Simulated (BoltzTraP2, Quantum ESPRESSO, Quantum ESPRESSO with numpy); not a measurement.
# BN: deformation potentials from strained cells

What does a small strain do to the gap and valleys of BN?

Main program and level: Quantum ESPRESSO 7.5; DFT PBEsol, scalar-relativistic, plane waves, PseudoDojo norm-conserving pseudopotentials.

Most raw output is cut from this account.

The database entry behind the starting cell differs from later determinations by our own check (about 0.3 % short, minor phase), so it need not match the best structure at ambient conditions.

### Step 1. Set-up

The structure is hexagonal, space group P6_3/mmc (No. 194). Conventional cell: a = 2.498 Å, b = 2.498 Å, c = 6.636 Å, α = 90.00°, β = 90.00°, γ = 120.00°. Nearest to B lie 3 N at 1.44 Å. Nearest to N lie 3 B at 1.44 Å. Farther neighbours and most contacts between anions are not listed.

### Step 2. Ground state

The self-consistent density of the unstrained cell, on which its band runs build.

The input, scf.in:

```
 &control
    calculation='scf',
    prefix='x',
    outdir='./tmp',
    pseudo_dir='./pseudo',
    tprnfor=.true.,
    tstress=.true.,
 /
 &system
    ibrav=0,
    nat=4,
    ntyp=2,
    ecutwfc=84.0,
    occupations='fixed',
    nbnd=10,
 /
 &electrons
    conv_thr=1.0d-12,
    mixing_beta=0.7,
    electron_maxstep=100,
 /
ATOMIC_SPECIES
 B      10.8100  B.upf
 N      14.0070  N.upf
CELL_PARAMETERS angstrom
     2.498240000    0.000000000    0.000000000
    -1.249120000    2.163539000    0.000000000
     0.000000000    0.000000000    6.635700000
ATOMIC_POSITIONS crystal
 B      0.333333000   0.666667000   0.250000000
 B      0.666667000   0.333333000   0.750000000
 N      0.333333000   0.666667000   0.750000000
 N      0.666667000   0.333333000   0.250000000
K_POINTS automatic
 12 12 4 0 0 0
```

Started as:

```console
$ OMP_NUM_THREADS=1 mpirun -n 8 pw.x -nk 8 -in scf.in > scf.out
```

The job ended after 7.8 s (8 MPI ranks of Intel Xeon 6975P-C (Granite Rapids), shared host; peak memory 0.08 GiB).

Numbers from this step:

```yaml
free_energy: -727.6153 eV
energy_per_atom: -181.9038 eV
volume_per_atom: 8.967 Å³
pressure: 2.543 GPa
gap_on_the_ground_state_mesh: 4.208 eV
```

At this level the gap is 4.21 eV on the k-mesh of the self-consistent run, which can miss the band edges.

### Step 3. Curvature at the band edges

The curvature is taken from levels at small steps around each extremum, in 13 directions and at two step lengths.

The input, bands.in:

```
 &control
  verbosity = 'high'
    calculation='bands',
    prefix='x',
    outdir='./tmp',
    pseudo_dir='./pseudo',
 /
 &system
  nbnd = 18
    ibrav=0,
    nat=4,
    ntyp=2,
    ecutwfc=84.0,
    occupations='fixed',
 /
 &electrons
  diago_full_acc = .true.
  diago_thr_init = 1.0d-9
    conv_thr=1.0d-12,
    mixing_beta=0.7,
    electron_maxstep=100,
 /
ATOMIC_SPECIES
 B      10.8100  B.upf
 N      14.0070  N.upf
CELL_PARAMETERS angstrom
     2.498240000    0.000000000    0.000000000
    -1.249120000    2.163539000    0.000000000
     0.000000000    0.000000000    6.635700000
ATOMIC_POSITIONS crystal
 B      0.333333000   0.666667000   0.250000000
 B      0.666667000   0.333333000   0.750000000
 N      0.333333000   0.666667000   0.750000000
 N      0.666667000   0.333333000   0.250000000
K_POINTS crystal
 265
   0.000000000 -0.500000000  0.000000000 1
   0.015904290 -0.507952145  0.000000000 1
   0.000000000 -0.486226483  0.000000000 1
   0.000000000 -0.500000000  0.042244178 1
   0.011246031 -0.495883668  0.000000000 1
   0.011246031 -0.515362363  0.000000000 1
   0.011246031 -0.505623016  0.029871145 1
   0.011246031 -0.505623016 -0.029871145 1
      [... 257 more points cut here ...]
```

Started as:

```console
$ OMP_NUM_THREADS=1 mpirun -n 8 pw.x -nk 8 -in bands.in > bands.out
```

The job ended after 14 s (8 MPI ranks; peak memory 0.08 GiB).

Numbers from this step:

```
gap                             : 4.160 eV
least direct gap at the extrema : 4.617 eV
```

Principal masses from central differences at 0.008 and 0.03 1/Å; none where several bands meet, where no mass tensor could be fitted or where the gap at the point is too small for a parabola; 0.04 and 0.08 1/Å away from Γ, where the plane-wave count jumps with k. Band extrema:

| band | point | k1 | k2 | k3 | valleys in the zone | degeneracy | E - E_VBM (eV) | direct gap there (eV) | m1 (m_e) | m2 (m_e) | m3 (m_e) | DOS mass of one valley (m_e) | conductivity mass (m_e) | non-parabolicity (1/eV) |
| --- | --- | --- | --- | --- | --- | --- | --- | --- | --- | --- | --- | --- | --- | --- |
| conduction | M | 0 | -0.5 | 0 | 3 | 1 | 4.16 | 4.644 | 0.254 | 2.19 | 3.02 | 1.19 | 0.635 | - |
| conduction | H | 0.3333 | 0.3333 | -0.5 | 2 | 2 | 4.569 | 4.617 | - | - | - | - | - | - |
| conduction | Γ | 0 | 0 | 0 | 1 | 1 | 5.04 | 6.349 | 0.28 | 0.861 | 0.861 | 0.592 | 0.509 | - |
| valence | Γ-K 0.91 | 0.3045 | 0.3045 | 0 | 6 | 1 | 0 | 4.73 | 0.539 | 2.97 | 6.21 | 2.15 | 1.28 | - |
| valence | H | 0.3333 | 0.3333 | -0.5 | 2 | 2 | -0.0483 | 4.617 | - | - | - | - | - | - |

The refined gap is 4.160 eV, 48 meV under the value on the ground-state mesh, which misses an extremum.

### Step 4. Ground state of the strained cell: uniform, +1 %

Uniform scaling of the cell gives the volume potentials and the stiffness against it.

The cell differs from the one that the last finished run ended in (a 2.498 → 2.523 Å, b 2.498 → 2.523 Å, c 6.636 → 6.702 Å).

Changes to scf.in since step 2:

```diff
@@ -17,3 +17,3 @@
  &electrons
-    conv_thr=1.0d-12,
+    conv_thr=1.0d-10,
     mixing_beta=0.7,
@@ -25,5 +25,5 @@
 CELL_PARAMETERS angstrom
-     2.498240000    0.000000000    0.000000000
-    -1.249120000    2.163539000    0.000000000
-     0.000000000    0.000000000    6.635700000
+     2.523222400    0.000000000    0.000000000
+    -1.261611200    2.185174390    0.000000000
+     0.000000000    0.000000000    6.702057000
 ATOMIC_POSITIONS crystal
@@ -34,2 +34,2 @@
 K_POINTS automatic
- 12 12 4 0 0 0
+ 9 9 4 0 0 0
```

Started as:

```console
$ OMP_NUM_THREADS=1 mpirun -n 8 pw.x -nk 8 -in scf.in > scf.out
```

The job ended after 4.9 s (8 MPI ranks; peak memory 0.28 GiB).

The run ends at a pressure of -4.56 GPa.

### Step 5. Strained cell: uniform, +1 %

The levels at the band extrema in this cell.

The input, bands.in:

```
 &control
  verbosity = 'high'
    calculation='bands',
    prefix='x',
    outdir='./tmp',
    pseudo_dir='./pseudo',
 /
 &system
  nbnd = 16
    ibrav=0,
    nat=4,
    ntyp=2,
    ecutwfc=84.0,
    occupations='fixed',
 /
 &electrons
  diago_full_acc = .true.
  diago_thr_init = 1.0d-9
    conv_thr=1.0d-10,
    mixing_beta=0.7,
    electron_maxstep=100,
 /
ATOMIC_SPECIES
 B      10.8100  B.upf
 N      14.0070  N.upf
CELL_PARAMETERS angstrom
     2.523222400    0.000000000    0.000000000
    -1.261611200    2.185174390    0.000000000
     0.000000000    0.000000000    6.702057000
ATOMIC_POSITIONS crystal
 B      0.333333000   0.666667000   0.250000000
 B      0.666667000   0.333333000   0.750000000
 N      0.333333000   0.666667000   0.750000000
 N      0.666667000   0.333333000   0.250000000
K_POINTS crystal
 7
   0.500000000  0.500000000  0.000000000 1
   0.000000000  0.500000000  0.000000000 1
   0.500000000  0.000000000  0.000000000 1
   0.333333333  0.333333333  0.500000000 1
   0.390913133  0.304543434  0.000000000 1
  -0.304543434 -0.304543434  0.000000000 1
  -0.304543434 -0.390913133  0.000000000 1
```

Started as:

```console
$ OMP_NUM_THREADS=1 mpirun -n 8 pw.x -nk 8 -in bands.in > bands.out
```

Elapsed: 1.8 s, on 8 MPI ranks; peak memory 0.28 GiB; 12 s of CPU time.

From the highest filled level of the list; bands 1 to 8 are filled. Levels at the listed points:

| k1 | k2 | k3 | band 6 (eV) | band 7 (eV) | band 8 (eV) | band 9 (eV) | band 10 (eV) | band 11 (eV) |
| --- | --- | --- | --- | --- | --- | --- | --- | --- |
| 0.5 | 0.5 | 0 | -4.09 | -1.463 | -0.4724 | 4.129 | 5.48 | 9.249 |
| 0 | 0.5 | 0 | -4.09 | -1.463 | -0.4724 | 4.129 | 5.48 | 9.249 |
| 0.5 | 0 | 0 | -4.09 | -1.463 | -0.4724 | 4.129 | 5.48 | 9.249 |
| 0.3333 | 0.3333 | 0.5 | -7.149 | -0.0458 | -0.0458 | 4.499 | 4.499 | 11.68 |
| 0.3909 | 0.3045 | 0 | -6.867 | -0.4941 | 0 | 4.654 | 4.956 | 10.7 |
| -0.3045 | -0.3045 | 0 | -6.867 | -0.494 | 0 | 4.654 | 4.956 | 10.7 |
| -0.3045 | -0.3909 | 0 | -6.867 | -0.4941 | 0 | 4.654 | 4.956 | 10.7 |

### Step 6. Ground state of the strained cell: uniform, -1 %

The same strain reversed: the difference of the two runs gives the linear term.

The cell differs from the one that the last finished run ended in (a 2.523 → 2.473 Å, b 2.523 → 2.473 Å, c 6.702 → 6.569 Å).

Changes to scf.in since step 4:

```diff
@@ -25,5 +25,5 @@
 CELL_PARAMETERS angstrom
-     2.523222400    0.000000000    0.000000000
-    -1.261611200    2.185174390    0.000000000
-     0.000000000    0.000000000    6.702057000
+     2.473257600    0.000000000    0.000000000
+    -1.236628800    2.141903610    0.000000000
+     0.000000000    0.000000000    6.569343000
 ATOMIC_POSITIONS crystal
```

Started as:

```console
$ OMP_NUM_THREADS=1 mpirun -n 8 pw.x -nk 8 -in scf.in > scf.out
```

It took 4.7 s on 8 MPI ranks; peak memory 0.28 GiB; 36 s of CPU time.

The run ends at a pressure of 10.52 GPa.

### Step 7. Strained cell: uniform, -1 %

Changes to bands.in since step 5:

```diff
@@ -26,5 +26,5 @@
 CELL_PARAMETERS angstrom
-     2.523222400    0.000000000    0.000000000
-    -1.261611200    2.185174390    0.000000000
-     0.000000000    0.000000000    6.702057000
+     2.473257600    0.000000000    0.000000000
+    -1.236628800    2.141903610    0.000000000
+     0.000000000    0.000000000    6.569343000
 ATOMIC_POSITIONS crystal
```

Started as:

```console
$ OMP_NUM_THREADS=1 mpirun -n 8 pw.x -nk 8 -in bands.in > bands.out
```

Wall time 1.8 s (8 MPI ranks); peak memory 0.28 GiB; 12 s of CPU time.

From the highest filled level of the list; bands 1 to 8 are filled. Levels at the listed points:

| k1 | k2 | k3 | band 6 (eV) | band 7 (eV) | band 8 (eV) | band 9 (eV) | band 10 (eV) | band 11 (eV) |
| --- | --- | --- | --- | --- | --- | --- | --- | --- |
| 0.5 | 0.5 | 0 | -4.181 | -1.577 | -0.4972 | 4.189 | 5.69 | 9.804 |
| 0 | 0.5 | 0 | -4.181 | -1.577 | -0.4972 | 4.189 | 5.69 | 9.804 |
| 0.5 | 0 | 0 | -4.181 | -1.577 | -0.4972 | 4.189 | 5.69 | 9.804 |
| 0.3333 | 0.3333 | 0.5 | -7.224 | -0.0509 | -0.0509 | 4.639 | 4.639 | 11.87 |
| 0.3909 | 0.3045 | 0 | -6.976 | -0.5446 | 0 | 4.808 | 5.148 | 10.82 |
| -0.3045 | -0.3045 | 0 | -6.976 | -0.5446 | 0 | 4.808 | 5.148 | 10.82 |
| -0.3045 | -0.3909 | 0 | -6.976 | -0.5446 | 0 | 4.808 | 5.148 | 10.82 |

### Step 8. Ground state of the strained cell: along z, +1 %

A stretch along z gives the potentials and stresses for that axis.

The cell differs from the one that the last finished run ended in (a 2.473 → 2.498 Å, b 2.473 → 2.498 Å, c 6.569 → 6.702 Å).

Changes to scf.in since step 6:

```diff
@@ -25,5 +25,5 @@
 CELL_PARAMETERS angstrom
-     2.473257600    0.000000000    0.000000000
-    -1.236628800    2.141903610    0.000000000
-     0.000000000    0.000000000    6.569343000
+     2.498240000    0.000000000    0.000000000
+    -1.249120000    2.163539000    0.000000000
+     0.000000000    0.000000000    6.702057000
 ATOMIC_POSITIONS crystal
```

Started as:

```console
$ OMP_NUM_THREADS=1 mpirun -n 8 pw.x -nk 8 -in scf.in > scf.out
```

The job ended after 5 s (8 MPI ranks; peak memory 0.28 GiB; 37 s of CPU time).

The run ends at a pressure of 2.43 GPa.

### Step 9. Strained cell: along z, +1 %

Changes to bands.in since step 7:

```diff
@@ -26,5 +26,5 @@
 CELL_PARAMETERS angstrom
-     2.473257600    0.000000000    0.000000000
-    -1.236628800    2.141903610    0.000000000
-     0.000000000    0.000000000    6.569343000
+     2.498240000    0.000000000    0.000000000
+    -1.249120000    2.163539000    0.000000000
+     0.000000000    0.000000000    6.702057000
 ATOMIC_POSITIONS crystal
```

Started as:

```console
$ OMP_NUM_THREADS=1 mpirun -n 8 pw.x -nk 8 -in bands.in > bands.out
```

Run time: 1.8 s. Hardware: 8 MPI ranks; peak memory 0.28 GiB.

From the highest filled level of the list; bands 1 to 8 are filled. Levels at the listed points:

| k1 | k2 | k3 | band 6 (eV) | band 7 (eV) | band 8 (eV) | band 9 (eV) | band 10 (eV) | band 11 (eV) |
| --- | --- | --- | --- | --- | --- | --- | --- | --- |
| 0.5 | 0.5 | 0 | -4.135 | -1.483 | -0.5028 | 4.18 | 5.545 | 9.521 |
| 0 | 0.5 | 0 | -4.135 | -1.483 | -0.5027 | 4.18 | 5.545 | 9.521 |
| 0.5 | 0 | 0 | -4.135 | -1.483 | -0.5027 | 4.18 | 5.545 | 9.521 |
| 0.3333 | 0.3333 | 0.5 | -7.182 | -0.0431 | -0.0431 | 4.577 | 4.577 | 11.79 |
| 0.3909 | 0.3045 | 0 | -6.92 | -0.4925 | 0 | 4.73 | 5.03 | 10.8 |
| -0.3045 | -0.3045 | 0 | -6.92 | -0.4925 | 0 | 4.73 | 5.03 | 10.8 |
| -0.3045 | -0.3909 | 0 | -6.92 | -0.4925 | 0 | 4.73 | 5.03 | 10.8 |

### Step 10. Ground state of the strained cell: along z, -1 %

The cell differs from the one that the last finished run ended in (c 6.702 → 6.569 Å).

Changes to scf.in since step 8:

```diff
@@ -27,3 +27,3 @@
     -1.249120000    2.163539000    0.000000000
-     0.000000000    0.000000000    6.702057000
+     0.000000000    0.000000000    6.569343000
 ATOMIC_POSITIONS crystal
```

Started as:

```console
$ OMP_NUM_THREADS=1 mpirun -n 8 pw.x -nk 8 -in scf.in > scf.out
```

Run time: 5 s. Hardware: 8 MPI ranks; peak memory 0.28 GiB; 38 s of CPU time.

The run ends at a pressure of 2.66 GPa.

### Step 11. Strained cell: along z, -1 %

Changes to bands.in since step 9:

```diff
@@ -28,3 +28,3 @@
     -1.249120000    2.163539000    0.000000000
-     0.000000000    0.000000000    6.702057000
+     0.000000000    0.000000000    6.569343000
 ATOMIC_POSITIONS crystal
```

Started as:

```console
$ OMP_NUM_THREADS=1 mpirun -n 8 pw.x -nk 8 -in bands.in > bands.out
```

Elapsed: 1.7 s, on 8 MPI ranks; peak memory 0.28 GiB.

From the highest filled level of the list; bands 1 to 8 are filled. Levels at the listed points:

| k1 | k2 | k3 | band 6 (eV) | band 7 (eV) | band 8 (eV) | band 9 (eV) | band 10 (eV) | band 11 (eV) |
| --- | --- | --- | --- | --- | --- | --- | --- | --- |
| 0.5 | 0.5 | 0 | -4.135 | -1.556 | -0.4653 | 4.14 | 5.626 | 9.53 |
| 0 | 0.5 | 0 | -4.135 | -1.556 | -0.4652 | 4.14 | 5.626 | 9.53 |
| 0.5 | 0 | 0 | -4.135 | -1.556 | -0.4652 | 4.14 | 5.626 | 9.53 |
| 0.3333 | 0.3333 | 0.5 | -7.191 | -0.053 | -0.053 | 4.561 | 4.561 | 11.76 |
| 0.3909 | 0.3045 | 0 | -6.926 | -0.5458 | 0 | 4.732 | 5.075 | 10.72 |
| -0.3045 | -0.3045 | 0 | -6.925 | -0.5458 | 0 | 4.732 | 5.075 | 10.72 |
| -0.3045 | -0.3909 | 0 | -6.926 | -0.5458 | 0 | 4.732 | 5.075 | 10.72 |

### Step 12. Deformation potentials

Levels of different cells share no zero. Differences between bands need none; single edges are taken against the potential at the nuclei.

This step: DFT PBEsol, scalar-relativistic, plane waves, PseudoDojo norm-conserving pseudopotentials (Quantum ESPRESSO with numpy post-processing).

This step gave:

```yaml
modulus_for_uniform_scaling_voigt: 251.3 GPa
conduction_volume_potential: 2.695 eV, from the electrostatic potential at the nuclei
valence_volume_potential: 3.71 eV, from the electrostatic potential at the nuclei
bulk_modulus: 23.1 GPa
volume_deformation_potential_of_the_gap: -1.014 eV, dE_gap/dlnV
```

Central differences at +-0.01; hydro per unit volume strain; mean over a degenerate set; potential at the nuclei: smooth potential under a Gaussian of 0.2 Å, mean over atoms; neither reference gives absolute potentials. Deformation, by row:

| strain | band | point | kx (Å⁻¹) | ky (Å⁻¹) | kz (Å⁻¹) | dE/d(strain), from the electrostatic potential at the nuclei (eV) | the same from the deepest semicore band (eV) | lowest branch less the mean (eV) | highest branch less the mean (eV) |
| --- | --- | --- | --- | --- | --- | --- | --- | --- | --- |
| hydro | conduction | M | -1.258 | 0.726 | 0 | 2.695 | - | - | - |
| hydro | conduction | H | -1.677 | 0 | -0.473 | 1.377 | - | 0 | 0 |
| hydro | valence | Γ-K 0.91 | -1.532 | 0 | 0 | 3.71 | - | - | - |
| zz | conduction | M | -1.258 | 0.726 | 0 | 1.749 | - | - | - |
| zz | conduction | H | -1.677 | 0 | -0.473 | 0.579 | - | -0.001 | 0.001 |
| zz | valence | Γ-K 0.91 | -1.532 | 0 | 0 | -0.249 | - | - | - |

One per cent more volume, by uniform scaling, moves the gap of 4.16 eV by -10 meV.

### Step 13. Ground state of the strained cell: along x, +1 %

A run of this session that gave no result, listed at the end.

This step: DFT PBEsol, scalar-relativistic, plane waves, PseudoDojo norm-conserving pseudopotentials (Quantum ESPRESSO 7.5).

The cell differs from the one that the last finished run ended in (a 2.498 → 2.523 Å, b 2.498 → 2.505 Å, c 6.569 → 6.636 Å, γ 120.0 → 120.2°).

The input, relax.in:

```
 &control
    calculation='relax',
    prefix='x',
    outdir='./tmp',
    pseudo_dir='./pseudo',
    tprnfor=.true.,
    tstress=.true.,
    forc_conv_thr=2.0d-05,
    etot_conv_thr=1.0d-07,
    nstep=40,
 /
 &system
    ibrav=0,
    nat=4,
    ntyp=2,
    ecutwfc=84.0,
    occupations='fixed',
    nbnd=10,
 /
 &electrons
    conv_thr=1.0d-10,
    mixing_beta=0.7,
    electron_maxstep=100,
 /
 &ions
 /
ATOMIC_SPECIES
 B      10.8100  B.upf
 N      14.0070  N.upf
CELL_PARAMETERS angstrom
     2.523222400    0.000000000    0.000000000
    -1.261611200    2.163539000    0.000000000
     0.000000000    0.000000000    6.635700000
ATOMIC_POSITIONS crystal
 B      0.333333000   0.666667000   0.250000000
 B      0.666667000   0.333333000   0.750000000
 N      0.333333000   0.666667000   0.750000000
 N      0.666667000   0.333333000   0.250000000
K_POINTS automatic
 9 9 4 0 0 0
```

Started as:

```console
$ OMP_NUM_THREADS=1 mpirun -n 8 pw.x -nk 8 -in relax.in > relax.out
```

Run time: 14 s. Hardware: 8 MPI ranks; peak memory 0.28 GiB.

The run stopped before the relaxation met all its tests.

### Step 14. Results

```json
{
 "modulus for uniform scaling (Voigt)": "251.3 GPa",
 "conduction volume potential": "2.695 eV, from the electrostatic potential at the nuclei",
 "valence volume potential": "3.71 eV, from the electrostatic potential at the nuclei",
 "bulk modulus": "23.1 GPa",
 "volume deformation potential of the gap": "-1.014 eV, dE_gap/dlnV"
}
```

**Reading.** The gap changes by -1.01 eV per unit of uniform volume strain; no pressure coefficient is given, since the simple scheme used here fails for monoclinic and triclinic cells, for very soft cells and where levels near the edge can cross. Uniform shrinking of the cell opens the gap. Differences between bands need no reference. Shifts of a single edge depend on the reference, and the one used here is not absolute.

[Launcher and loader lines and one remark on files are left out of these logs.]

[Logs are printed without paths, hosts, clocks, repeated set-up lines and the standing remarks that a program may print on its own settings, such as how far it seeks lower states.]

[Hosts, paths, dates, database ids (printed as entryN), source tags and the programs' standing remarks are cut or masked in the printed files.]
